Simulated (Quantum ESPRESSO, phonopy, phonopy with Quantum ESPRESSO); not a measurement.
# Grüneisen parameters and expansion of AgBr (Fm-3m), part 2 of 2

Aim: how the vibrations of AgBr shift with volume, and the expansion that follows.

Measurements to reproduce:
- volume expansion coefficient 102.3 1e-6/K near room temperature (given in “Descriptors for thermal expansion in solids”, 2017, arXiv:1701.03966)

Quantum ESPRESSO 7.5; DFT PBE+D3(BJ), scalar-relativistic, plane waves, GBRV ultrasoft pseudopotentials.

So far. Step 15 (Ground state at this cell, V/V0 0.98): The run ends at a pressure of 1.09 GPa. Step 17 (Born charges and dielectric tensor): The Born charges sum to zero within 0.0086 e; the rest is removed before use. Acoustic frequencies in this log differ from zero by the error of the sum rule, which ph.x does not impose.

The database entry behind the starting cell differs from later determinations by our own check (about 0.6 % short of the room-temperature cell), so it need not match the best structure at ambient conditions.

### Step 19. Lattice dynamics at this volume, V/V0 0.98

This step: DFT PBE+D3(BJ), scalar-relativistic, plane waves, GBRV ultrasoft pseudopotentials (phonopy with Quantum ESPRESSO 4.10.0 / 7.5).

The job ended after 78 s (8 threads of AMD EPYC 7B13 (Zen 3), shared host; 10 min of CPU time).

Phonopy, LO-TO term from ph.x's tensors. The phonon branches at the labelled points (cm⁻¹):

| point | branch 1 | branch 2 | branch 3 | branch 4 | branch 5 | branch 6 |
| --- | --- | --- | --- | --- | --- | --- |
| Γ | 0 | 0 | 0 | 100 | 100 | 136 |
| halfway | 17 | 17 | 88 | 111 | 111 | 114 |
| X | 26 | 26 | 44 | 125 | 125 | 148 |
| halfway | 28 | 41 | 43 | 121 | 126 | 146 |
| U | 34 | 40 | 66 | 110 | 127 | 140 |
| jump to K | 34 | 40 | 66 | 110 | 127 | 140 |
| halfway | 18 | 55 | 73 | 86 | 113 | 129 |
| Γ | 0 | 0 | 0 | 100 | 100 | 136 |
| halfway | 35 | 35 | 73 | 90 | 90 | 139 |
| L | 54 | 54 | 74 | 74 | 105 | 141 |
| halfway | 42 | 45 | 84 | 90 | 116 | 137 |
| W | 36 | 36 | 78 | 101 | 135 | 135 |
| halfway | 29 | 42 | 52 | 116 | 127 | 144 |
| X | 26 | 26 | 44 | 125 | 125 | 148 |

No mode is imaginary beyond numerical noise along the path. The highest zone-centre mode (no LO–TO term) moved by +8.1 % for a volume change of -2.0 %.

The time given is that of the 2 pw.x runs on displaced cells behind this step, not all of which are shown.

### Step 20. Ground state at this cell, V/V0 1.04

This step: DFT PBE+D3(BJ), scalar-relativistic, plane waves, GBRV ultrasoft pseudopotentials (Quantum ESPRESSO 7.5).

System of this step: AgBr. The structure is cubic, space group Fm-3m (No. 225). Conventional cell: a = 5.782 Å, b = 5.782 Å, c = 5.782 Å, α = 90.00°, β = 90.00°, γ = 90.00°. Ag has 6 Br at 2.89 Å nearest. Nearest to Br lie 6 Ag at 2.89 Å. Farther neighbours and most contacts between anions are not listed.

Contents of scf.in:

```
 &control
    calculation='scf',
    prefix='x',
    outdir='./tmp',
    pseudo_dir='./pseudo',
    tprnfor=.true.,
    tstress=.true.,
 /
 &system
    ibrav=0,
    nat=2,
    ntyp=2,
    ecutwfc=40.0,
    ecutrho=240.0,
    occupations='fixed',
    nbnd=15,
    vdw_corr='grimme-d3',
    dftd3_version=4,
    dftd3_threebody=.false.,
 /
 &electrons
    conv_thr=1.0d-12,
    mixing_beta=0.7,
    electron_maxstep=100,
 /
ATOMIC_SPECIES
 Ag    107.8682  Ag.upf
 Br     79.9040  Br.upf
CELL_PARAMETERS angstrom
     0.000000000    2.891123178    2.891123178
     2.891123178    0.000000000    2.891123178
     2.891123178    2.891123178    0.000000000
ATOMIC_POSITIONS crystal
 Ag     0.000000000   0.000000000   0.000000000
 Br     0.500000000   0.500000000   0.500000000
K_POINTS automatic
 8 8 8 0 0 0
```

The run is started by

```sh
$ OMP_NUM_THREADS=1 mpirun -n 8 pw.x -nk 8 -in scf.in > scf.out
```

Wall time 3.6 s (8 MPI ranks); 27 s of CPU time.

The run ends at a pressure of -1.76 GPa.

### Step 21. Ph1.040 field d3hess

Contents of d3hess.in:

```
 &input
    prefix='x',
    outdir='./tmp',
    step=0.001,
 /
```

The run is started by

```sh
$ d3hess.x -in d3hess.in > d3hess.out
```

Run time: 2.2 s. Hardware: 1 thread.

### Step 22. Born charges and dielectric tensor

Contents of ph.in:

```
phonons
 &inputph
    prefix='x',
    outdir='./tmp',
    fildyn='x.dyn',
    tr2_ph=1.0d-18,
    epsil=.true.,
 /
0.000000000 0.000000000 0.000000000
```

scf.in is that of step 20.

The run is started by

```sh
$ OMP_NUM_THREADS=1 mpirun -n 8 ph.x -nk 8 -in ph.in > ph.out
```

Elapsed: 50 s, on 8 MPI ranks; 6.7 min of CPU time.

The Born charges sum to zero within 0.0070 e; the rest is removed before use. Acoustic frequencies in this log differ from zero by the error of the sum rule, which ph.x does not impose.

### Step 23. Forces on a displaced cell

System of this step: AgBr. It takes space group Imm2 (No. 44, orthorhombic). Conventional cell: a = 8.177 Å, b = 11.564 Å, c = 8.177 Å, α = 90.00°, β = 90.00°, γ = 90.00°. Ag has 6 Br at 2.88 to 2.91 Å nearest. Ag has 6 Br at 2.89 Å nearest. Nearest to Ag lie 6 Br at 2.89 Å. Nearest to Br lie 6 Ag at 2.89 Å. Farther neighbours and most contacts between anions are not listed.

Contents of disp-00001.in:

```
 &control
    calculation='scf',
    prefix='x',
    outdir='./tmp',
    pseudo_dir='./pseudo',
    tprnfor=.true.,
    disk_io='none',
 /
 &system
    ibrav=0,
    nat=16,
    ntyp=2,
    ecutwfc=40.0,
    ecutrho=240.0,
    occupations='fixed',
    nbnd=106,
    vdw_corr='grimme-d3',
    dftd3_version=4,
    dftd3_threebody=.false.,
 /
 &electrons
    conv_thr=1.0d-11,
    mixing_beta=0.7,
    electron_maxstep=100,
 /
ATOMIC_SPECIES
 Ag    107.8682  Ag.upf
 Br     79.9040  Br.upf
CELL_PARAMETERS angstrom
     0.000000000    5.782246355    5.782246355
     5.782246355    0.000000000    5.782246355
     5.782246355    5.782246355    0.000000000
ATOMIC_POSITIONS crystal
 Ag     0.002445786   0.000000000   0.000000000
 Ag     0.500000000   0.000000000   0.000000000
 Ag     0.000000000   0.500000000   0.000000000
 Ag     0.500000000   0.500000000   0.000000000
 Ag     0.000000000   0.000000000   0.500000000
 Ag     0.500000000   0.000000000   0.500000000
 Ag     0.000000000   0.500000000   0.500000000
 Ag     0.500000000   0.500000000   0.500000000
 Br     0.250000000   0.250000000   0.250000000
 Br     0.750000000   0.250000000   0.250000000
 Br     0.250000000   0.750000000   0.250000000
 Br     0.750000000   0.750000000   0.250000000
 Br     0.250000000   0.250000000   0.750000000
 Br     0.750000000   0.250000000   0.750000000
 Br     0.250000000   0.750000000   0.750000000
 Br     0.750000000   0.750000000   0.750000000
K_POINTS automatic
 3 3 3 0 0 0
```

The run is started by

```sh
$ OMP_NUM_THREADS=1 mpirun -n 4 pw.x -nk 4 -in disp-00001.in > disp-00001.out
```

It took 82 s on 4 MPI ranks; 5.5 min of CPU time.

### Step 24. Phonons, V/V0 1.04

This step: DFT PBE+D3(BJ), scalar-relativistic, plane waves, GBRV ultrasoft pseudopotentials (phonopy with Quantum ESPRESSO 4.10.0 / 7.5).

It took 82 s on 8 threads; 11 min of CPU time.

Phonopy, LO-TO term from ph.x's tensors. Phonon branches along the path, in cm⁻¹:

| point | branch 1 | branch 2 | branch 3 | branch 4 | branch 5 | branch 6 |
| --- | --- | --- | --- | --- | --- | --- |
| Γ | 0 | 0 | 0 | 80 | 80 | 122 |
| halfway | 22 | 22 | 76 | 90 | 90 | 102 |
| X | 30 | 30 | 47 | 104 | 104 | 127 |
| halfway | 30 | 41 | 46 | 100 | 105 | 124 |
| U | 31 | 44 | 61 | 90 | 108 | 118 |
| jump to K | 31 | 44 | 61 | 90 | 108 | 118 |
| halfway | 24 | 39 | 58 | 75 | 92 | 116 |
| Γ | 0 | 0 | 0 | 80 | 80 | 122 |
| halfway | 26 | 26 | 66 | 71 | 71 | 125 |
| L | 32 | 32 | 62 | 62 | 95 | 126 |
| halfway | 36 | 41 | 73 | 75 | 96 | 120 |
| W | 40 | 40 | 66 | 86 | 113 | 113 |
| halfway | 34 | 45 | 47 | 98 | 106 | 122 |
| X | 30 | 30 | 47 | 104 | 104 | 127 |

No mode is imaginary beyond numerical noise along the path. The highest zone-centre mode (no LO–TO term) moved by -14.0 % for a volume change of +4.0 %.

The time given is that of the 2 pw.x runs on displaced cells behind this step, not all of which are shown.

### Step 25. Self-consistent run, V/V0 1.06

This step: DFT PBE+D3(BJ), scalar-relativistic, plane waves, GBRV ultrasoft pseudopotentials (Quantum ESPRESSO 7.5).

System of this step: AgBr. It takes space group Fm-3m (No. 225, cubic). Conventional cell: a = 5.819 Å, b = 5.819 Å, c = 5.819 Å, α = 90.00°, β = 90.00°, γ = 90.00°. Ag has 6 Br at 2.91 Å nearest. Br has 6 Ag at 2.91 Å nearest. Farther neighbours and most contacts between anions are not listed.

Changes to scf.in since step 22:

```diff
@@ -29,5 +29,5 @@
 CELL_PARAMETERS angstrom
-     0.000000000    2.891123178    2.891123178
-     2.891123178    0.000000000    2.891123178
-     2.891123178    2.891123178    0.000000000
+     0.000000000    2.909538471    2.909538471
+     2.909538471    0.000000000    2.909538471
+     2.909538471    2.909538471    0.000000000
 ATOMIC_POSITIONS crystal
```

The run is started by

```sh
$ OMP_NUM_THREADS=1 mpirun -n 8 pw.x -nk 8 -in scf.in > scf.out
```

The job ended after 3.6 s (8 MPI ranks).

The run ends at a pressure of -2.49 GPa.

### Step 26. Ph1.060 field d3hess

d3hess.in is that of step 21.

The run is started by

```sh
$ d3hess.x -in d3hess.in > d3hess.out
```

Run time: 2.1 s. Hardware: 1 thread.

### Step 27. Zone-centre response

ph.in is that of step 22.

scf.in is that of step 25.

The run is started by

```sh
$ OMP_NUM_THREADS=1 mpirun -n 8 ph.x -nk 8 -in ph.in > ph.out
```

The job ended after 51 s (8 MPI ranks).

The Born charges sum to zero within 0.0067 e; the rest is removed before use. Acoustic frequencies in this log differ from zero by the error of the sum rule, which ph.x does not impose.

### Step 28. Forces on a displaced cell

System of this step: AgBr. It takes space group Imm2 (No. 44, orthorhombic). The conventional cell has a = 8.229 Å, b = 11.638 Å, c = 8.229 Å, α = 90.00°, β = 90.00°, γ = 90.00°. Nearest to Ag lie 6 Br at 2.90 to 2.92 Å. Nearest to Ag lie 6 Br at 2.91 Å. Ag has 6 Br at 2.91 Å nearest. Nearest to Br lie 6 Ag at 2.91 Å. Farther neighbours and most contacts between anions are not listed.

Changes to disp-00001.in since step 23:

```diff
@@ -29,7 +29,7 @@
 CELL_PARAMETERS angstrom
-     0.000000000    5.782246355    5.782246355
-     5.782246355    0.000000000    5.782246355
-     5.782246355    5.782246355    0.000000000
+     0.000000000    5.819076943    5.819076943
+     5.819076943    0.000000000    5.819076943
+     5.819076943    5.819076943    0.000000000
 ATOMIC_POSITIONS crystal
- Ag     0.002445786   0.000000000   0.000000000
+ Ag     0.002430306   0.000000000   0.000000000
  Ag     0.500000000   0.000000000   0.000000000
```

The run is started by

```sh
$ OMP_NUM_THREADS=1 mpirun -n 4 pw.x -nk 4 -in disp-00001.in > disp-00001.out
```

The job ended after 89 s (4 MPI ranks).

### Step 29. Phonons, V/V0 1.06

This step: DFT PBE+D3(BJ), scalar-relativistic, plane waves, GBRV ultrasoft pseudopotentials (phonopy with Quantum ESPRESSO 4.10.0 / 7.5).

Run time: 89 s. Hardware: 8 threads; 11 min of CPU time.

Phonopy, LO-TO term from ph.x's tensors. The phonon branches at the labelled points (cm⁻¹):

| point | branch 1 | branch 2 | branch 3 | branch 4 | branch 5 | branch 6 |
| --- | --- | --- | --- | --- | --- | --- |
| Γ | 0 | 0 | 0 | 73 | 73 | 118 |
| halfway | 24 | 24 | 72 | 83 | 83 | 99 |
| X | 31 | 31 | 46 | 97 | 97 | 120 |
| halfway | 31 | 41 | 46 | 94 | 99 | 118 |
| U | 30 | 44 | 59 | 84 | 102 | 111 |
| jump to K | 30 | 44 | 59 | 84 | 102 | 111 |
| halfway | 25 | 32 | 53 | 72 | 85 | 112 |
| Γ | 0 | 0 | 0 | 73 | 73 | 118 |
| halfway | 22 | 22 | 64 | 64 | 64 | 121 |
| L | 23 | 23 | 59 | 59 | 92 | 122 |
| halfway | 33 | 40 | 70 | 70 | 90 | 115 |
| W | 41 | 41 | 62 | 82 | 106 | 106 |
| halfway | 34 | 46 | 46 | 91 | 99 | 115 |
| X | 31 | 31 | 46 | 97 | 97 | 120 |

No mode is imaginary beyond numerical noise along the path. The highest zone-centre mode (no LO–TO term) moved by -21.5 % for a volume change of +6.0 %.

The time given is that of the 2 pw.x runs on displaced cells behind this step, not all of which are shown.

### Step 30. Ground state at this cell, V/V0 1.085

This step: DFT PBE+D3(BJ), scalar-relativistic, plane waves, GBRV ultrasoft pseudopotentials (Quantum ESPRESSO 7.5).

System of this step: AgBr. The structure is cubic, space group Fm-3m (No. 225). Conventional cell: a = 5.864 Å, b = 5.864 Å, c = 5.864 Å, α = 90.00°, β = 90.00°, γ = 90.00°. Nearest to Ag lie 6 Br at 2.93 Å. Br has 6 Ag at 2.93 Å nearest. Farther neighbours and most contacts between anions are not listed.

Changes to scf.in since step 27:

```diff
@@ -29,5 +29,5 @@
 CELL_PARAMETERS angstrom
-     0.000000000    2.909538471    2.909538471
-     2.909538471    0.000000000    2.909538471
-     2.909538471    2.909538471    0.000000000
+     0.000000000    2.932234696    2.932234696
+     2.932234696    0.000000000    2.932234696
+     2.932234696    2.932234696    0.000000000
 ATOMIC_POSITIONS crystal
```

The run is started by

```sh
$ OMP_NUM_THREADS=1 mpirun -n 8 pw.x -nk 8 -in scf.in > scf.out
```

Wall time 3.7 s (8 MPI ranks); 28 s of CPU time.

The run ends at a pressure of -3.28 GPa.

### Step 31. Ph1.085 field d3hess

d3hess.in is that of step 26.

The run is started by

```sh
$ d3hess.x -in d3hess.in > d3hess.out
```

Run time: 2.1 s. Hardware: 1 thread.

### Step 32. Zone-centre response

ph.in is that of step 27.

scf.in is that of step 30.

The run is started by

```sh
$ OMP_NUM_THREADS=1 mpirun -n 8 ph.x -nk 8 -in ph.in > ph.out
```

Wall time 51 s (8 MPI ranks); 6.7 min of CPU time.

The Born charges sum to zero within 0.0063 e; the rest is removed before use. Acoustic frequencies in this log differ from zero by the error of the sum rule, which ph.x does not impose.

### Step 33. A displaced supercell

System of this step: AgBr. It takes space group Imm2 (No. 44, orthorhombic). Conventional cell: a = 8.294 Å, b = 11.729 Å, c = 8.294 Å, α = 90.00°, β = 90.00°, γ = 90.00°. Nearest to Ag lie 6 Br at 2.92 to 2.95 Å. Ag has 6 Br at 2.93 Å nearest. Nearest to Ag lie 6 Br at 2.93 Å. Br has 6 Ag at 2.93 Å nearest. Farther neighbours and most contacts between anions are not listed.

Changes to disp-00001.in since step 28:

```diff
@@ -29,7 +29,7 @@
 CELL_PARAMETERS angstrom
-     0.000000000    5.819076943    5.819076943
-     5.819076943    0.000000000    5.819076943
-     5.819076943    5.819076943    0.000000000
+     0.000000000    5.864469393    5.864469393
+     5.864469393    0.000000000    5.864469393
+     5.864469393    5.864469393    0.000000000
 ATOMIC_POSITIONS crystal
- Ag     0.002430306   0.000000000   0.000000000
+ Ag     0.002411494   0.000000000   0.000000000
  Ag     0.500000000   0.000000000   0.000000000
```

The run is started by

```sh
$ OMP_NUM_THREADS=1 mpirun -n 4 pw.x -nk 4 -in disp-00001.in > disp-00001.out
```

The job ended after 83 s (4 MPI ranks; 5.5 min of CPU time).

### Step 34. Lattice dynamics at this volume, V/V0 1.085

This step: DFT PBE+D3(BJ), scalar-relativistic, plane waves, GBRV ultrasoft pseudopotentials (phonopy with Quantum ESPRESSO 4.10.0 / 7.5).

Run time: 83 s. Hardware: 8 threads; 11 min of CPU time.

No mode is imaginary beyond numerical noise along the path. The highest zone-centre mode (no LO–TO term) moved by -29.9 % for a volume change of +8.5 %.

The time given is that of the 2 pw.x runs on displaced cells behind this step, not all of which are shown.

### Step 35. Mode Grüneisen parameters

This step: DFT PBE+D3(BJ), scalar-relativistic, plane waves, GBRV ultrasoft pseudopotentials (phonopy 4.10.0).

This step gave:

```
share of modes with a negative Grüneisen parameter : 0.14
```

Mean Grüneisen, by row:

| T (K) | heat-capacity-weighted mean | root mean square |
| --- | --- | --- |
| 50 | 1.963 | 3.032 |
| 100 | 2.144 | 2.993 |
| 200 | 2.189 | 2.98 |
| 300 | 2.198 | 2.977 |
| 500 | 2.202 | 2.976 |
| 800 | 2.203 | 2.975 |

Table of mean mode Grueneisen parameter by wavenumber:

wavenumber (cm⁻¹), mean mode Grueneisen parameter and a bar from the least value:
```
      2.3      -8.69 
      7.0      -3.13 ##############
     11.7      -3.05 ##############
     16.3      -1.41 ##################
     21.0      -1.31 ##################
     25.7      -0.93 ###################
     30.3       0.13 ######################
     35.0       1.50 #########################
     39.7       1.83 ##########################
     44.4       1.96 ##########################
     49.0       3.39 ##############################
     53.7       2.71 ############################
     58.4       1.80 ##########################
     63.0       2.37 ###########################
     67.7       2.85 #############################
     72.4       3.12 #############################
     77.0       2.74 ############################
     81.7       3.07 #############################
     86.4       3.05 #############################
     91.0       3.01 #############################
     95.7       3.07 #############################
    100.4       3.05 #############################
    105.0       3.17 #############################
    109.7       3.14 #############################
    114.4       3.03 #############################
    119.1       2.83 #############################
    123.7       2.39 ############################
    128.4       2.32 ###########################
    133.1       2.25 ###########################
    137.7       2.67 ############################
```

Volume series, by row:

| V/V0 | V (Å³/atom) | pressure (GPa) | E - E0 (meV/atom) | gap (eV) | zero-point energy (meV/atom) | lowest on the path (cm⁻¹) | highest at Gamma without the LO-TO term (cm⁻¹) |
| --- | --- | --- | --- | --- | --- | --- | --- |
| 0.98 | 22.77 | 1.092 | 3.597 | 0.667 | 15.37 | 0 | 100.2 |
| 1 | 23.24 | 0.017 | 0 | 0.668 | 14.54 | 0 | 92.7 |
| 1.02 | 23.7 | -0.925 | -0.546 | 0.671 | 13.88 | 0 | 86.25 |
| 1.04 | 24.17 | -1.755 | 1.383 | 0.676 | 13.23 | 0 | 79.71 |
| 1.06 | 24.63 | -2.488 | 5.779 | 0.682 | 12.53 | 0 | 72.75 |
| 1.085 | 25.21 | -3.278 | 13.97 | 0.692 | 11.7 | -2.9 | 64.98 |

Optical frequency at Gamma without the LO-TO term, mode 4 against V/V0:

| V/V0 | optical frequency at Gamma without the LO-TO term, mode 4 (cm⁻¹) |
| --- | --- |
| 0.9800 | 100 |
| 1.0000 | 92.7 |
| 1.0200 | 86.2 |
| 1.0400 | 79.7 |
| 1.0600 | 72.8 |
| 1.0850 | 65.0 |

Grüneisen at points, by row:

| point | branch | frequency (cm⁻¹) | mode Grüneisen parameter |
| --- | --- | --- | --- |
| Γ | 4 | 92.7 | 3.8 |
| Γ | 6 | 130.7 | 1.83 |
| X | 1 | 26.8 | -2.82 |
| X | 3 | 44.8 | -0.75 |
| X | 4 | 117.3 | 3.07 |
| X | 6 | 140.6 | 2.64 |
| U | 1 | 31.5 | 1.92 |
| U | 2 | 40.9 | -1.45 |
| U | 3 | 63.4 | 1.3 |
| U | 4 | 102.9 | 3.33 |
| U | 5 | 119.9 | 2.69 |
| U | 6 | 131.8 | 2.84 |
| K | 1 | 31.5 | 1.92 |
| K | 2 | 40.9 | -1.45 |
| K | 3 | 63.4 | 1.3 |
| K | 4 | 102.9 | 3.33 |
| K | 5 | 119.9 | 2.69 |
| K | 6 | 131.8 | 2.84 |
| L | 1 | 46.3 | 7.8 |
| L | 3 | 69.6 | 3.11 |
| L | 5 | 101 | 1.73 |
| L | 6 | 135.3 | 1.85 |
| W | 1 | 36.7 | -1.9 |
| W | 3 | 73.1 | 2.91 |
| W | 4 | 95.3 | 2.62 |
| W | 5 | 127 | 2.93 |

### Step 36. Free-energy fit

The energy (each curve on its own zero) by volume; values in meV/atom:

| volume (Å³/atom) | static | F at 0 K | F at 300 K | F at 600 K |
| --- | --- | --- | --- | --- |
| 22.771 | 4.14 | 5.97 | 13.4 | 22.4 |
| 23.236 | 0.55 | 1.55 | 5.82 | 11.0 |
| 23.701 | 0 | 0.34 | 2.32 | 4.62 |
| 24.166 | 1.93 | 1.62 | 1 | 0.12 |
| 24.630 | 6.33 | 5.31 | 1.27 | -3.67 |
| 25.211 | 14.5 | 12.7 | 3.65 | -7.03 |

### Step 37. Cost and result by level

### Step 38. What came out

| Quantity | Value |
| --- | --- |
| mean mode Grüneisen parameter at 300 K | 2.20 |

What this shows: The q-mesh is coarse, and the expansion can converge slowly with it. The table stops at 225 K because the fitted bulk modulus falls by over a fifth between 200 and 325 K, a sign that the fit runs away. The heat-capacity-weighted Grüneisen parameter goes from 1.96 at 50 K to 2.20 at 800 K; 14 % of the modes stiffen on expansion. Weighting γ by the density of states and each mode's heat capacity at 300 K, modes below 50 cm⁻¹ give about 13 % of the sum of γC that drives the expansion, those up to 100 cm⁻¹ 47 % and the rest 40 %. Among the labelled points γ is largest for branch 1 at L (46.3 cm⁻¹, 7.8) and most negative for branch 1 at X (26.8 cm⁻¹, -2.8). The supercell is small: only its own wavevectors are exact, and branches between them are interpolated and can be misplaced.

[Logs are printed without paths, hosts, clocks, repeated set-up lines and the standing remarks that a program may print on its own settings, such as how far it seeks lower states.]

[Hosts, paths, dates, database ids (printed as entryN), source tags and the programs' standing remarks are cut or masked in the printed files.]

[A step with changed settings may run another functional than the one named; its input shows which.]

[Pressures of single members of a volume series are the stress at the run's cutoff; with an incomplete basis they can lie off −dE/dV of the same runs, and they are not shown converged.]
